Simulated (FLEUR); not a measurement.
# NaFeAs: parallel and opposed starts, part 3 of 3

Does NaFeAs prefer parallel or opposed moments?

FLEUR MaX-R8.1; PBE; all-electron FLAPW, Dirac cores, scalar-relativistic bands.

So far, largest spin moment in the muffin-tin sphere (μB): step 2 (start 1: ferro ++) 2.41; step 3 (run 2 (antiferro +-)) 2.31.

### 5. Spin–orbit coupling, moments along [001]

Level of this step: PBE; all-electron FLAPW, Dirac cores, scalar-relativistic bands with spin-orbit coupling (FLEUR).

Spin–orbit coupling ties the spins to the lattice and lets orbital moments form.

A new self-consistent run of the start antiferro +-, with the moments along z.

Input file inp.xml:

```
<?xml version="1.0" encoding="UTF-8" standalone="no"?>
<fleurInput fleurInputVersion="0.39">
   <comment>
      NaFeAs
   </comment>
   <calculationSetup>
      <cutoffs Kmax="3.6" Gmax="10.8" GmaxXC="10.8" numbands="200"/>
      <scfLoop itmax="90" minDistance="0.00002" maxIterBroyd="15" imix="Anderson" alpha="0.05" precondParam="0.0" spinf="2.0" sdNocoIR="T"/>
      <coreElectrons ctail="T" frcor="F" kcrel="0" coretail_lmax="0"/>
      <xcFunctional name="pbe" relativisticCorrections="F"/>
      <magnetism jspins="2"/>
      <soc l_soc="T" theta="0.0" phi="0.0" spav="F"/>
      <expertModes spex="0" secvar="F"/>
      <geometryOptimization l_f="F" forcealpha="1.0" forcemix="BFGS" epsdisp="0.00001" epsforce="0.00001"/>
      <ldaU l_linMix="F" mixParam="0.05" spinf="1.0"/>
   </calculationSetup>
   <cell>
      <bzIntegration valenceElectrons="80.0" mode="hist" fermiSmearingEnergy="0.00367493">
         <kPointListSelection listName="default-1"/>
         <xi:include xmlns:xi="http://www.w3.org/2001/XInclude" href="kpts.xml"> </xi:include>
      </bzIntegration>
      <xi:include xmlns:xi="http://www.w3.org/2001/XInclude" href="sym.xml"> </xi:include>
      <bulkLattice scale="1.0">
         <bravaisMatrix>
            <row-1>    7.3260292394899773     0.0000000000000000     0.0000000000000000</row-1>
            <row-2>    0.0000000000000000     7.3260292394899773     0.0000000000000000</row-2>
            <row-3>    0.0000000000000000     0.0000000000000000    13.8368888134948911</row-3>
         </bravaisMatrix>
      </bulkLattice>
   </cell>
   <atomSpecies>
      <species name="Sodium (Na)" element="Na" atomicNumber="11">
         <mtSphere radius="2.8" gridPoints="925" logIncrement="0.012"/>
         <atomicCutoffs lmax="10" lnonsphr="8"/>
         <electronConfig flipSpins="F">
            <coreConfig>(1s1/2)</coreConfig>
            <valenceConfig>(2s1/2) (2p1/2) (2p3/2) (3s1/2)</valenceConfig>
            <stateOccupation state="(3s1/2)" spinUp="0.500000" spinDown="0.500000"/>
         </electronConfig>
         <energyParameters s="3" p="3" d="3" f="4"/>
         <lo type="SCLO" l="0" n="2" eDeriv="0"/>
         <lo type="SCLO" l="1" n="2" eDeriv="0"/>
      </species>
      <species name="Iron (Fe) 2.801" element="Fe" atomicNumber="26">
         <mtSphere radius="2.3" gridPoints="761" logIncrement="0.016"/>
         <atomicCutoffs lmax="8" lnonsphr="6"/>
         <electronConfig flipSpins="F">
            <coreConfig>(1s1/2) (2s1/2) (2p1/2) (2p3/2)</coreConfig>
            <valenceConfig>(3s1/2) (3p1/2) (3p3/2) (4s1/2) (3d3/2) (3d5/2)</valenceConfig>
            <stateOccupation state="(3d3/2)" spinUp="1.4005" spinDown="0.9995"/>
            <stateOccupation state="(3d5/2)" spinUp="3.0" spinDown="0.6"/>
         </electronConfig>
         <energyParameters s="4" p="4" d="3" f="4"/>
         <lo type="SCLO" l="0" n="3" eDeriv="0"/>
         <lo type="SCLO" l="1" n="3" eDeriv="0"/>
      </species>
      <species name="Iron (Fe) -2.801" element="Fe" atomicNumber="26">
         <mtSphere radius="2.3" gridPoints="761" logIncrement="0.016"/>
         <atomicCutoffs lmax="8" lnonsphr="6"/>
         <electronConfig flipSpins="F">
            <coreConfig>(1s1/2) (2s1/2) (2p1/2) (2p3/2)</coreConfig>
            <valenceConfig>(3s1/2) (3p1/2) (3p3/2) (4s1/2) (3d3/2) (3d5/2)</valenceConfig>
            <stateOccupation state="(3d3/2)" spinUp="0.9995" spinDown="1.4005"/>
            <stateOccupation state="(3d5/2)" spinUp="0.6" spinDown="3.0"/>
         </electronConfig>
         <energyParameters s="4" p="4" d="3" f="4"/>
         <lo type="SCLO" l="0" n="3" eDeriv="0"/>
         <lo type="SCLO" l="1" n="3" eDeriv="0"/>
      </species>
      <species name="Arsenic (As)" element="As" atomicNumber="33">
         <mtSphere radius="2.3" gridPoints="761" logIncrement="0.016"/>
         <atomicCutoffs lmax="8" lnonsphr="6"/>
         <electronConfig flipSpins="F">
            <coreConfig>(1s1/2) (2s1/2) (2p1/2) (2p3/2) (3s1/2) (3p1/2) (3p3/2)</coreConfig>
            <valenceConfig>(4s1/2) (3d3/2) (3d5/2) (4p1/2) (4p3/2)</valenceConfig>
            <stateOccupation state="(4p1/2)" spinUp="0.500000" spinDown="0.500000"/>
            <stateOccupation state="(4p3/2)" spinUp="1.000000" spinDown="1.000000"/>
         </electronConfig>
         <energyParameters s="4" p="4" d="3" f="4"/>
      </species>
   </atomSpecies>
   <atomGroups>
      <atomGroup species="Sodium (Na)">
         <relPos label="                   1">.0000000000 1.000/2.000 .3571843000</relPos>
         <relPos label="                   2">1.000/2.000 .0000000000 -.3571843000</relPos>
         <force calculate="T" relaxXYZ="TTT"/>
      </atomGroup>
      <atomGroup species="Iron (Fe) 2.801">
         <relPos label="                   3">.0000000000 .0000000000 .0000000000</relPos>
         <force calculate="T" relaxXYZ="TTT"/>
      </atomGroup>
      <atomGroup species="Iron (Fe) -2.801">
         <relPos label="                   4">1.000/2.000 1.000/2.000 .0000000000</relPos>
         <force calculate="T" relaxXYZ="TTT"/>
      </atomGroup>
      <atomGroup species="Arsenic (As)">
         <relPos label="                   5">1.000/2.000 .0000000000 .2137191700</relPos>
         <relPos label="                   6">.0000000000 1.000/2.000 -.2137191700</relPos>
         <force calculate="T" relaxXYZ="TTT"/>
      </atomGroup>
   </atomGroups>
   <output dos="F" band="F" slice="F">
      <bandDOS minEnergy="-.5*Htr" maxEnergy="0.5*Htr" sigma="0.015" storeEVData="T"/>
      <plotting iplot="0" polar="F">
         <plot TwoD="T" vec1="  1.0  0.0  0.0" vec2="  0.0  1.0  0.0" vec3="  0.0  0.0  1.0" zero="  0.0  0.0  0.0" file="plot"/>
      </plotting>
      <moessbauerParams electricFieldGradient="F" isomerShift="F" coreHyperfine="F" valenceHyperfine="F"/>
   </output>
</fleurInput>
```

Input file crystal.txt:

```
NaFeAs
&input film=F cartesian=F /
3.87676772000  0.00000000000  0.00000000000
0.00000000000  3.87676772000  0.00000000000
0.00000000000  0.00000000000  7.32216623000
1.8897261246
1.0 1.0 1.0

6
11 0.00000000000  0.50000000000  0.35718430000
11 0.50000000000  0.00000000000  0.64281570000
26 0.00000000000  0.00000000000  0.00000000000 : 2.801
26 0.50000000000  0.50000000000  0.00000000000 : -2.801
33 0.50000000000  0.00000000000  0.21371917000
33 0.00000000000  0.50000000000  0.78628083000

&soc 0.0000000 0.0000000 /
&kpt div1=10 div2=10 div3=6 gamma=T /
```

Launch:

```sh
$ OMP_NUM_THREADS=1 inpgen -f crystal.txt > inpgen.log  # inp.xml is then edited as shown
$ OMP_NUM_THREADS=1 mpirun -n 4 fleur_MPI > fleur.log
```

The program printed:

```text
[banner, memory and clock lines left out]
Welcome to FLEUR        (www.flapw.de)
      MaX-Release 8.1          (www.max-centre.eu)

 ========== k-point set info ==========
 Selected k-point list: default-1
 k-point list type: mesh
 0 x 0 x 0
 Number of k points: 160

 [... set-up left out ...]
 Iteration:     1   Distance:      18.94382102 me/bohr^3
 Iteration:     2   Distance:       8.91812176 me/bohr^3
 Iteration:     3   Distance:       5.82719263 me/bohr^3
 Iteration:     4   Distance:       6.39192465 me/bohr^3
 Iteration:     5   Distance:       2.89651912 me/bohr^3
 Iteration:     6   Distance:       2.82663817 me/bohr^3
 Iteration:     7   Distance:       1.64329339 me/bohr^3
 Iteration:     8   Distance:       1.56514771 me/bohr^3
 Iteration:     9   Distance:       1.05637373 me/bohr^3
 Iteration:    10   Distance:       1.03546661 me/bohr^3
[... 14 iterations left out ...]
 Iteration:    25   Distance:       0.00058809 me/bohr^3
 Iteration:    26   Distance:       0.00037703 me/bohr^3
 Iteration:    27   Distance:       0.00032227 me/bohr^3
 Iteration:    28   Distance:       0.00012950 me/bohr^3
 Iteration:    29   Distance:       0.00010702 me/bohr^3
 Iteration:    30   Distance:       0.00010657 me/bohr^3
 Iteration:    31   Distance:       0.00010224 me/bohr^3
 Iteration:    32   Distance:       0.00009721 me/bohr^3
 Iteration:    33   Distance:       0.00005501 me/bohr^3
 Iteration:    34   Distance:       0.00001962 me/bohr^3

 ********************************************************************
 Run finished successfully
 Stop message:
   all done
 ********************************************************************

--- out.xml (last complete iteration) ---
<iteration numberForCurrentRun="   34" overallNumber="   34">
         [... left out ...]
         <bandgap value="0.0000000000" units="eV"/>
         <sumValenceSingleParticleEnergies value="-68.0723619430" units="Htr"/>
         <FermiEnergy value="0.2121849523" units="Htr"/>
         [... left out ...]
         <magneticMomentsInMTSpheres units="muBohr">
            <globalMagMoment atomType="1" vec="0.00000   0.00000   0.00000"/>
            <globalMagMoment atomType="2" vec="0.00000   0.00000   2.30318"/>
            <globalMagMoment atomType="3" vec="0.00000   0.00000  -2.30317"/>
            <globalMagMoment atomType="4" vec="0.00000   0.00000   0.00000"/>
         </magneticMomentsInMTSpheres>
         <orbitalMomentsInMTSpheres units="muBohr">
            <globalMagMoment atomType="1" vec="0.00000   0.00000   0.00000"/>
            <globalMagMoment atomType="2" vec="0.00000   0.00000   0.07364"/>
            <globalMagMoment atomType="3" vec="0.00000   0.00000  -0.07364"/>
            <globalMagMoment atomType="4" vec="0.00000   0.00000   0.00000"/>
         </orbitalMomentsInMTSpheres>
         [... left out ...]
         <totalEnergy value="    -7392.6955127662" units="Htr">
            <sumOfEigenvalues value="    -4254.4277021541">
               <coreElectrons value="-4186.3553402111"/>
               <valenceElectrons value="-68.0723619430"/>
            </sumOfEigenvalues>
         [... left out ...]
            <freeEnergy value="-7392.7006081405"/>
            <extrapolationTo0K value="-7392.6980604533"/>
         </totalEnergy>
         <densityConvergence units="me/bohr^3">
            <chargeDensity spin="1" distance="0.0000146871"/>
            <chargeDensity spin="2" distance="0.0000118659"/>
            <overallChargeDensity distance="0.0000181181"/>
            <spinDensity distance="0.0000196152"/>
         </densityConvergence>
      </iteration>
```

Wall time 40 min (4 MPI ranks of Arm Neoverse V2, shared host); peak memory 1.8 GiB; 2.7 h of CPU time.

Spin moment in the muffin-tin sphere by atom:

| atom | spin moment in the muffin-tin sphere (μB) |
| --- | --- |
| Na1 | 0.00 |
| Na2 | 0.00 |
| Fe3 | 2.30 |
| Fe4 | -2.30 |
| As5 | 0.00 |
| As6 | 0.00 |

Read from the output:

```yaml
free_energy: -201165.6316 eV
program_s_band_gap_on_this_mesh_in_a_metal_only_a_level_spacing: 0 eV
magnetization: 0 μB
final_state: antiferromagnetic
orbital_moment_along_the_spin: 0.07364 μB
```

Orbital moment in the sphere, along the spin axis by atom:

| atom | orbital moment in the sphere, along the spin axis (μB) |
| --- | --- |
| Na1 | 0.0000 |
| Na2 | 0.0000 |
| Fe3 | 0.0736 |
| Fe4 | -0.0736 |
| As5 | 0.0000 |
| As6 | 0.0000 |

### 6. What came out

```yaml
lowest_state_found: antiferromagnetic (typed antiferro +-)
largest_site_spin_moment: 2.31 μB
next_finished_state: ferromagnetic, with opposed induced moments, 52.9 meV a seeded atom higher
orbital_moment_on_the_atom_of_largest_spin_along_its_spin_spin_orbit_run: 0.0736 μB
```

In words: The lowest state found is antiferromagnetic, reached from the start antiferro +-, with moments up to 2.31 μB. The next finished state costs 53 meV a seeded atom. The orbital moment is parallel to the spin. Only 2 starts were tried; other patterns of signs, canted and longer-period orders were not.

[Logs and program files are shortened in this print: banners, set-up blocks, solver, clock and traceback lines can be left out without a mark of their own.]

[Logs are printed without paths, hosts, clocks, repeated set-up lines and the standing remarks that a program may print on its own settings, such as how far it seeks lower states.]

[Hosts, paths, dates, database ids (printed as entryN), source tags and the programs' standing remarks are cut or masked in the printed files.]

[Where a cell is said to come from a database of computed structures, the database is the Materials Project.]
